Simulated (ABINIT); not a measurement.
**Beyond one shot: SnS (Pnma)**

Wanted: G0W0 and self-consistent gaps of SnS (Pnma), with the cost of the cycles.

Calculated with ABINIT 10.8.3; PBE and many-body steps on it, plane waves.

**The experiments to reproduce.**

- Gap 1.16 eV: fundamental indirect gap E0 (VBM on Gamma-X to CBM on Gamma-Y); x-polarised optical absorption, Tauc plot; 20 K; bulk crystal (exfoliated Bridgman single crystal, intrinsic p-type) (“Linear dichroism of the optical properties of SnS and SnSe van der Waals crystals”, 2024, arxiv:2409.17412).

- Gap 1.23 eV: lowest direct transition E1, y-polarised, valley on Gamma-Y; photoreflectance, Aspnes fit; 20 K; bulk crystal (exfoliated Bridgman single crystal) (“Linear dichroism of the optical properties of SnS and SnSe van der Waals crystals”, 2024, arxiv:2409.17412).

- Gap 1.3 eV: optical gap for polarisation along zigzag (a) direction, approximate; spectroscopic ellipsometry; 300 K; bulk crystal (single crystal, temperature-gradient growth) (“Anisotropic Behavior of Excitons in Single Crystal alpha-SnS”, 2020, arxiv:2007.03449).

- Gap 1.07 eV: experimental band gap of bulk SnS, quoted; ceramic (bulk SnS from earlier work) (quoted in “Enhanced Thermoelectric Performance of Tin(II) Sulfide Thin Films Prepared by Aerosol Assisted Chemical Vapor Deposition”, 2023, pmc:10131136).

- Gap 1.09 eV: fundamental indirect gap at room temperature; optical absorption; 300 K; bulk crystal (exfoliated Bridgman single crystal) (“Linear dichroism of the optical properties of SnS and SnSe van der Waals crystals”, 2024, arxiv:2409.17412).

This is a selection; 5 further reports are not listed.

### 1. Starting point

Symmetry: Pnma, No. 62, orthorhombic system. Conventional cell: a = 11.200 Å, b = 3.987 Å, c = 4.334 Å, α = 90.00°, β = 90.00°, γ = 90.00°. Nearest to Sn lie 3 S at 2.63 to 2.67 Å. Nearest to S lie 3 Sn at 2.63 to 2.67 Å. Farther neighbours and most contacts between anions are not listed.

The cell and positions come from the Crystallography Open Database and are kept as given unless a step says otherwise.

### 2. Empty states on the mesh, 1×4×4 mesh, 257 bands

This step: ABINIT 10.8.3; DFT, PBE, plane waves, norm-conserving pseudopotentials.

The sums over transitions need many empty states on a uniform mesh; this step solves for them.

The input, run.abi:

```
acell 3*1.0 Angstrom
rprim 
  11.200000000000 0.000000000000 0.000000000000
  0.000000000000 3.987000000000 0.000000000000
  0.000000000000 0.000000000000 4.334000000000
ntypat 2
znucl 50 16
natom 8
typat 1 1 1 1 2 2 2 2
xred 
  0.119400000000 0.250000000000 0.119800000000
  0.380600000000 0.750000000000 0.619800000000
  0.619400000000 0.250000000000 0.380200000000
  0.880600000000 0.750000000000 0.880200000000
  0.850800000000 0.250000000000 0.479300000000
  0.649200000000 0.750000000000 0.979300000000
  0.350800000000 0.250000000000 0.020700000000
  0.149200000000 0.750000000000 0.520700000000
pp_dirpath "pseudos"
pseudos "Sn.upf, S.upf"
ecut 38
ngkpt 1 4 4
nshiftk 1
shiftk 0 0 0
kptopt 1
chksymbreak 0
iscf -2
irdden 1
istwfk *1
nband 257
nbdbuf 22
tolwfr 1e-09
nstep 60
prtvol 0
indata_prefix "in"
outdata_prefix "out"
tmpdata_prefix "tmp"
```

Started as:

```sh
$ OMP_NUM_THREADS=1 mpirun -n 24 abinit run.abi > log
```

Numbers of over 12 decimals in the logs are rounded to 6 here.

Output:

```text
.Version 10.8.3 of ABINIT. v10.8.2 released Aug 2026.

 Symmetries : space group Pn m a (# 62); Bravais oP (primitive ortho.)
[... echo of the input left out ...]
== DATASET  1 ==================================================================
-   mpi_nproc: 24, omp_nthreads: 1 (-1 if OMP is not activated)
-    --> not optimal distribution: autoparal keyword recommended in input file <--

--- !DatasetInfo
iteration_state: {dtset: 1, }
dimensions: {natom: 8, nkpt: 9, mband: 257, nsppol: 1, nspinor: 1, nspden: 1, mpw: 14643, }
cutoff_energies: {ecut:  38.0, pawecutdg:  -1.0, }
[...]
1.97324    1.98913    2.00378    2.02799    2.03600    2.04020    2.04340    2.04602
   2.05257    2.05856    2.05898    2.08008    2.08138    2.09022    2.09049    2.10042
   2.11705
 prteigrs : prtvol=0 or 1, do not print more k-points.

== END DATASET(S) ==============================================================
================================================================================

 -outvars: echo values of variables after computation  --------
            nband         257
             nkpt           9
          spgroup          62
 [... the other variables as echoed above ...]

 Calculation completed.
```

It took 7.3 min on 24 MPI ranks of Arm Neoverse N1, shared host; peak memory 2.5 GiB; 2.9 h of CPU time.

Numbers from this step:

```
gap                                                           : 1.028 eV
k of the valence top                                          : 0, 0, 0.5
k of the conduction bottom                                    : 0, 0, 0
least direct gap                                              : 1.418 eV
k points computed                                             : 9
lowest point of the top converged band, above the valence top : 45.75 eV
```

On this mesh the gap is 1.028 eV.

The density comes from a self-consistent run that is not shown.

### 3. Screening, 1×4×4 mesh, 235 bands, screening to 106.1 eV

The RPA dielectric matrix is built and inverted for each q.

This step: RPA screening on PBE, plane waves, norm-conserving pseudopotentials.

run.abi, as its differences from that of step 2:

```diff
@@ -26,10 +26,11 @@
 chksymbreak 0
-iscf -2
-irdden 1
 istwfk *1
-nband 257
-nbdbuf 22
-tolwfr 1e-09
-nstep 60
-prtvol 0
+occopt 1
+irdwfk 1
+optdriver 3
+nband 235
+ecuteps 3.9
+inclvkb 2
+awtr 1
+symchi 1
 indata_prefix "in"
```

Output:

```text
.Version 10.8.3 of ABINIT. v10.8.2 released Aug 2026.

 Symmetries : space group Pn m a (# 62); Bravais oP (primitive ortho.)
[... echo of the input left out ...]
== DATASET  1 ==================================================================
-   mpi_nproc: 24, omp_nthreads: 1 (-1 if OMP is not activated)

--- !DatasetInfo
iteration_state: {dtset: 1, }
dimensions: {natom: 8, nkpt: 9, mband: 235, nsppol: 1, nspinor: 1, nspden: 1, mpw: 14643, }
cutoff_energies: {ecut:  38.0, pawecutdg:  -1.0, }
electrons: {nelect:   1.12000000E+02, charge:   0.00000000E+00, occopt:   1.00000000E+00, tsmear:   1.00000000E-02, }

 SCREENING: Calculation of the susceptibility and dielectric matrices

 Based on a program developped by R.W. Godby, V. Olevano, G. Onida, and L. Reining.
 Incorporated in ABINIT by V. Olevano, G.-M. Rignanese, and M. Torrent.
.Using double precision arithmetic ; gwpc =  8

[... cell and pseudopotentials left out ...]
--------------------------------------------------------------------------------

 ==== K-mesh for the wavefunctions ====
 Number of points in the irreducible wedge :     9
[... list of points left out ...]
 Together with  8 symmetry operations and time-reversal symmetry
 yields    16 points in the full Brillouin Zone.

 ==== Q-mesh for the screening function ====
 Number of points in the irreducible wedge :     9
[... list of points left out ...]
 Together with  8 symmetry operations and time-reversal symmetry
 yields    16 points in the full Brillouin Zone.

 setmesh: FFT mesh size selected  =    80x   30x   30
          total number of points  =        72000

 vcoul_init : cutoff-mode = AUXILIARY_FUNCTION
 q-points for optical limit:   1
     1)      0.000010    0.000020    0.000030

- screening: taking advantage of time-reversal symmetry
- Maximum band index for partially occupied states nbvw = 56
- Remaining bands to be divided among processors   nbcw = 179
- Number of bands treated by each node ~7

 Number of electrons calculated from density =  112.0000; Expected =  112.0000
 average of density, n =  0.085757
 r_s =    1.4067
 omega_plasma =   28.2481 [eV]

 calculating chi0 at frequencies [eV] :
  1    0.000000E+00    0.000000E+00
  2    0.000000E+00    2.824813E+01

--------------------------------------------------------------------------------
  q-point number  1        q = ( 0.000000, 0.000000, 0.000000) [r.l.u.]
--------------------------------------------------------------------------------
[... chi0 elements left out ...]
 For q-point:  0.000010 0.000020 0.000030
  dielectric constant =  13.1529
  dielectric constant without local fields =  15.0399

  Average fulfillment of the sum rule on Im[epsilon] for q-point    1 :     51.44  [%]
[... wings left out ...]
  q-point number  2        q = ( 0.000000, 0.250000, 0.000000) [r.l.u.]
--------------------------------------------------------------------------------
[... chi0 elements left out ...]
  Average fulfillment of the sum rule on Im[epsilon] for q-point    2 :     53.90  [%]

 [... 7 further q-points ...]
```

Run time: 8 min. Hardware: 24 MPI ranks; peak memory 22 GiB; 3.2 h of CPU time.

Numbers from this step:

- ε∞ with local fields, on this mesh, along the program's q direction: 13.15
- the same without local fields: 15.04
- plasma frequency: 28.25 eV
- plane waves in the screening matrix: 487

Local fields lower ε∞ by 13 %. On a Γ-centred mesh this coarse the value itself is usually too large, while a short band sum pulls it down.

### 4. G0W0

The self-energy is evaluated for the states that the input lists, and the levels follow from it, in one-shot runs by the linearised quasiparticle equation.

This step: G0W0 on PBE, plane waves, norm-conserving pseudopotentials.

run.abi, as its differences from that of step 3:

```diff
@@ -29,8 +29,19 @@
 irdwfk 1
-optdriver 3
+optdriver 4
 nband 235
+gwcalctyp 0
+ecutsigx 38
+symsigma 1
+nkptgw 3
+kptgw 
+  0.0000000000 0.0000000000 0.5000000000
+  0.0000000000 0.0000000000 0.0000000000
+  0.0000000000 0.2500000000 0.0000000000
+bdgw 
+  55 58
+  55 58
+  55 58
 ecuteps 3.9
-inclvkb 2
-awtr 1
-symchi 1
+irdscr 1
+ppmodel 1
 indata_prefix "in"
```

Output:

```text
.Version 10.8.3 of ABINIT. v10.8.2 released Aug 2026.

 Symmetries : space group Pn m a (# 62); Bravais oP (primitive ortho.)
[... echo of the input left out ...]
== DATASET  1 ==================================================================
-   mpi_nproc: 24, omp_nthreads: 1 (-1 if OMP is not activated)

--- !DatasetInfo
iteration_state: {dtset: 1, }
dimensions: {natom: 8, nkpt: 9, mband: 235, nsppol: 1, nspinor: 1, nspden: 1, mpw: 14643, }
cutoff_energies: {ecut:  38.0, pawecutdg:  -1.0, }
electrons: {nelect:   1.12000000E+02, charge:   0.00000000E+00, occopt:   1.00000000E+00, tsmear:   1.00000000E-02, }

 SIGMA: Calculation of the GW corrections

 Based on a program developped by R.W. Godby, V. Olevano, G. Onida, and L. Reining.
 Incorporated in ABINIT by V. Olevano, G.-M. Rignanese, and M. Torrent.
.Using double precision arithmetic ; gwpc =  8

[... cell and pseudopotentials left out ...]
--------------------------------------------------------------------------------

 ==== K-mesh for the wavefunctions ====
 Number of points in the irreducible wedge :     9
[... list of points left out ...]
 Together with  8 symmetry operations and time-reversal symmetry
 yields    16 points in the full Brillouin Zone.

 ==== Q-mesh for screening function ====
 Number of points in the irreducible wedge :     9
[... list of points left out ...]
 Together with  8 symmetry operations and time-reversal symmetry
 yields    16 points in the full Brillouin Zone.

 vcoul_init : cutoff-mode = AUXILIARY_FUNCTION
 q-points for optical limit:   1
     1)      0.000010    0.000020    0.000030
 setmesh: FFT mesh size selected  =   128x   50x   54
          total number of points  =       345600

 Number of electrons calculated from density =  112.0000; Expected =  112.0000
 average of density, n =  0.085757
 r_s =    1.4067
 omega_plasma =   28.2481 [eV]

 === KS Band Gaps ===
  >>>> For spin  1
   Minimum direct gap =   1.4178 [eV], located at k-point      :   0.0000  0.2500  0.0000
   Fundamental gap    =   1.0279 [eV], Top of valence bands at :   0.0000  0.0000  0.5000
                                       Bottom of conduction at :   0.0000  0.0000  0.0000
 SIGMA fundamental parameters:
 PLASMON POLE MODEL  1
 number of plane-waves for SigmaX                14641
 number of plane-waves for SigmaC and W            487
 number of plane-waves for wavefunctions         14641
 number of bands                                   235
 number of independent spin polarizations            1
 number of spinorial components                      1
 number of k-points in IBZ                           9
 number of q-points in IBZ                           9
 number of symmetry operations                       8
 number of k-points in BZ                           16
 number of q-points in BZ                           16
 number of frequencies for dSigma/dE                 9
 frequency step for dSigma/dE [eV]                0.25
 number of omega for Sigma on real axis              0
 max omega for Sigma on real axis  [eV]           0.00
 zcut for avoiding poles [eV]                     0.10

 EPSILON^-1 parameters (SCR file):
 dimension of the eps^-1 matrix on file            487
 dimension of the eps^-1 matrix used               487
 number of plane-waves for wavefunctions         14641
 number of bands                                   235
 number of q-points in IBZ                           9
 number of frequencies                               2
 number of real frequencies                          1
 number of imag frequencies                          1

 matrix elements of self-energy operator (all in [eV])

 Perturbative Calculation

--- !SelfEnergy_ee
iteration_state: {dtset: 1, }
kpoint     : [   0.000,    0.000,    0.500, ]
spin       : 1
KS_gap     :    1.593
QP_gap     :    1.878
Delta_QP_KS:    0.285
data: !SigmaeeData |
     Band     E0 <VxcDFT>   SigX SigC(E0)      Z dSigC/dE  Sig(E)    E-E0       E
       55   6.425 -13.141 -13.819   0.694   0.787  -0.270 -13.128   0.012   6.438
       56   6.425 -13.141 -13.819   0.694   0.787  -0.270 -13.128   0.012   6.438
       57   8.019 -11.387  -7.920  -3.094   0.799  -0.252 -11.090   0.297   8.316
       58   8.019 -11.387  -7.920  -3.094   0.799  -0.252 -11.090   0.297   8.316

--- !SelfEnergy_ee
iteration_state: {dtset: 1, }
kpoint     : [   0.000,    0.000,    0.000, ]
spin       : 1
KS_gap     :    1.473
QP_gap     :    1.948
Delta_QP_KS:    0.475
data: !SigmaeeData |
     Band     E0 <VxcDFT>   SigX SigC(E0)      Z dSigC/dE  Sig(E)    E-E0       E
       55   5.718 -12.859 -15.107   1.950   0.773  -0.293 -13.090  -0.231   5.487
       56   5.980 -13.082 -15.043   1.749   0.775  -0.291 -13.246  -0.164   5.816
[...]
--- !SelfEnergy_ee
iteration_state: {dtset: 1, }
kpoint     : [   0.000,    0.250,    0.000, ]
spin       : 1
KS_gap     :    1.418
QP_gap     :    1.701
Delta_QP_KS:    0.283
data: !SigmaeeData |
     Band     E0 <VxcDFT>   SigX SigC(E0)      Z dSigC/dE  Sig(E)    E-E0       E
[...]
56   6.269 -13.388 -14.585   1.120   0.782  -0.279 -13.449  -0.061   6.208
       57   7.687 -10.739  -7.294  -3.167   0.799  -0.252 -10.517   0.222   7.909
       58   7.944 -10.945  -6.849  -3.662   0.799  -0.252 -10.598   0.347   8.291

== END DATASET(S) ==============================================================
================================================================================

 -outvars: echo values of variables after computation  --------
           etotal      0.0000000000E+00
            nband         235
             nkpt           9
          spgroup          62
 [... the other variables as echoed above ...]

 Calculation completed.
```

Wall time 50 s (24 MPI ranks); peak memory 12 GiB; 20 min of CPU time.

Numbers from this step:

| Quantity | Value |
| --- | --- |
| G0W0 gap on the points computed | 1.326 eV |
| starting gap on the mesh | 1.028 eV |
| k of the valence top | 0, 0, 0.5 |
| k of the conduction bottom | 0, 0, 0 |
| Z at the valence top | 0.787 |
| Z at the conduction bottom | 0.8 |
| least direct G0W0 gap on the computed points | 1.701 eV |

The gap on the mesh goes from 1.03 eV to 1.33 eV, a correction of +0.30 eV.

### 5. evGW0, cycle 1

This step: evGW0 on PBE, plane waves, norm-conserving pseudopotentials.

run.abi, as its differences from that of step 4:

```diff
@@ -31,14 +31,26 @@
 nband 235
-gwcalctyp 0
+gwcalctyp 10
 ecutsigx 38
 symsigma 1
-nkptgw 3
+nkptgw 9
 kptgw 
-  0.0000000000 0.0000000000 0.5000000000
   0.0000000000 0.0000000000 0.0000000000
   0.0000000000 0.2500000000 0.0000000000
+  0.0000000000 0.5000000000 0.0000000000
+  0.0000000000 0.0000000000 0.2500000000
+  0.0000000000 0.2500000000 0.2500000000
+  0.0000000000 0.5000000000 0.2500000000
+  0.0000000000 0.0000000000 0.5000000000
+  0.0000000000 0.2500000000 0.5000000000
+  0.0000000000 0.5000000000 0.5000000000
 bdgw 
-  55 58
-  55 58
-  55 58
+  41 64
+  41 64
+  41 64
+  41 64
+  41 64
+  41 64
+  41 64
+  41 64
+  41 64
 ecuteps 3.9
```

Output:

```text
.Version 10.8.3 of ABINIT. v10.8.2 released Aug 2026.

 Symmetries : space group Pn m a (# 62); Bravais oP (primitive ortho.)
[... echo of the input left out ...]
== DATASET  1 ==================================================================
-   mpi_nproc: 24, omp_nthreads: 1 (-1 if OMP is not activated)

--- !DatasetInfo
iteration_state: {dtset: 1, }
dimensions: {natom: 8, nkpt: 9, mband: 235, nsppol: 1, nspinor: 1, nspden: 1, mpw: 14643, }
cutoff_energies: {ecut:  38.0, pawecutdg:  -1.0, }
electrons: {nelect:   1.12000000E+02, charge:   0.00000000E+00, occopt:   1.00000000E+00, tsmear:   1.00000000E-02, }

 SIGMA: Calculation of the GW corrections

 Based on a program developped by R.W. Godby, V. Olevano, G. Onida, and L. Reining.
 Incorporated in ABINIT by V. Olevano, G.-M. Rignanese, and M. Torrent.
.Using double precision arithmetic ; gwpc =  8

[... cell and pseudopotentials left out ...]
--------------------------------------------------------------------------------

 ==== K-mesh for the wavefunctions ====
 Number of points in the irreducible wedge :     9
[... list of points left out ...]
 Together with  8 symmetry operations and time-reversal symmetry
 yields    16 points in the full Brillouin Zone.

 ==== Q-mesh for screening function ====
 Number of points in the irreducible wedge :     9
[... list of points left out ...]
 Together with  8 symmetry operations and time-reversal symmetry
 yields    16 points in the full Brillouin Zone.

 vcoul_init : cutoff-mode = AUXILIARY_FUNCTION
 q-points for optical limit:   1
     1)      0.000010    0.000020    0.000030
 setmesh: FFT mesh size selected  =   128x   50x   54
          total number of points  =       345600

 Number of electrons calculated from density =  112.0000; Expected =  112.0000
[...]
spin       : 1
KS_gap     :    2.568
QP_gap     :    3.098
Delta_QP_KS:    0.530
data: !SigmaeeData |
     Band     E_DFT   <VxcDFT>   E(N-1)  <Hhartree>   SigX  SigC[E(N-1)]    Z     dSigC/dE  Sig[E(N)]  DeltaE  E(N)_pert E(N)_diago
[...]
--- !SelfEnergy_ee
iteration_state: {dtset: 1, }
kpoint     : [   0.000,    0.500,    0.500, ]
spin       : 1
KS_gap     :    4.271
QP_gap     :    4.944
Delta_QP_KS:    0.673
data: !SigmaeeData |
     Band     E_DFT   <VxcDFT>   E(N-1)  <Hhartree>   SigX  SigC[E(N-1)]    Z     dSigC/dE  Sig[E(N)]  DeltaE  E(N)_pert E(N)_diago
[...]
63    11.192   -11.318    11.192    22.511    -6.609    -4.195     0.785    -0.273   -10.915     0.403    11.596    11.706
       64    11.192   -11.318    11.192    22.511    -6.609    -4.195     0.785    -0.273   -10.915     0.403    11.596    11.706

 New Fermi energy :        2.624349E-01 Ha ,    7.141217E+00 eV

 === QP Band Gaps ===
  >>>> For spin  1
   Minimum direct gap =   1.7735 [eV], located at k-point      :   0.0000  0.2500  0.0000
   Fundamental gap    =   1.4005 [eV], Top of valence bands at :   0.0000  0.0000  0.5000
                                       Bottom of conduction at :   0.0000  0.0000  0.0000

 writing QP data on file : out_QPS

 Convergence of QP corrections
 >>>>> For spin  1 <<<<<
.  kptgw no:  1; Maximum DeltaE = (   0.000   0.000) for band index: 24
.  kptgw no:  2; Maximum DeltaE = (  -0.373   0.004) for band index: 22
.  kptgw no:  3; Maximum DeltaE = (  -0.346   0.003) for band index: 23
[...]
.  kptgw no:  8; Maximum DeltaE = (  -0.433  -0.003) for band index: 21
.  kptgw no:  9; Maximum DeltaE = (  -0.168   0.000) for band index:  5

== END DATASET(S) ==============================================================
================================================================================

 -outvars: echo values of variables after computation  --------
           etotal      0.0000000000E+00
            nband         235
             nkpt           9
          spgroup          62
 [... the other variables as echoed above ...]

 Calculation completed.
```

The job ended after 13 min (24 MPI ranks; peak memory 40 GiB).

This step gave:

| Quantity | Value |
| --- | --- |
| quasiparticle gap on the mesh | 1.400 eV |
| gap of the density functional on the mesh | 1.028 eV |
| k of the valence top | 0, 0, 0.5 |
| k of the conduction bottom | 0, 0, 0 |
| Z at the valence top | 0.787 |
| Z at the conduction bottom | 0.8 |
| least direct quasiparticle gap on the computed points | 1.774 eV |

Against G0W0 in ABINIT (1×4×4 mesh, 235 bands, screening to 106.1 eV, Godby-Needs plasmon pole), the gap moves by +0.074 eV. This first cycle still uses the starting levels; it takes the full correction, at all points of the mesh, and its linearised value is 1.326 eV.

[end of part 1 of 3]

[Paths, hosts, dates, memory and timing lines, banners, echoed tables and standing remarks are left out of the program output.]

[Logs are printed without paths, hosts, clocks, repeated set-up lines and the standing remarks that a program may print on its own settings, such as how far it seeks lower states.]

[Runs of the session that timed out or met a known fault of the program may be left out.]

[Hosts, paths, dates, database ids (printed as entryN), source tags and the programs' standing remarks are cut or masked in the printed files.]

[G0W0 gaps are taken among the corrected bands and points alone; a level outside them can change the order at an edge.]

[Where the unnamed code stands beside ABINIT at settings called matched, ABINIT's density can come from a denser mesh and the files from another edition; pairs whose starting gaps differed by over 0.03 eV were left out, so agreement reads better than it is.]
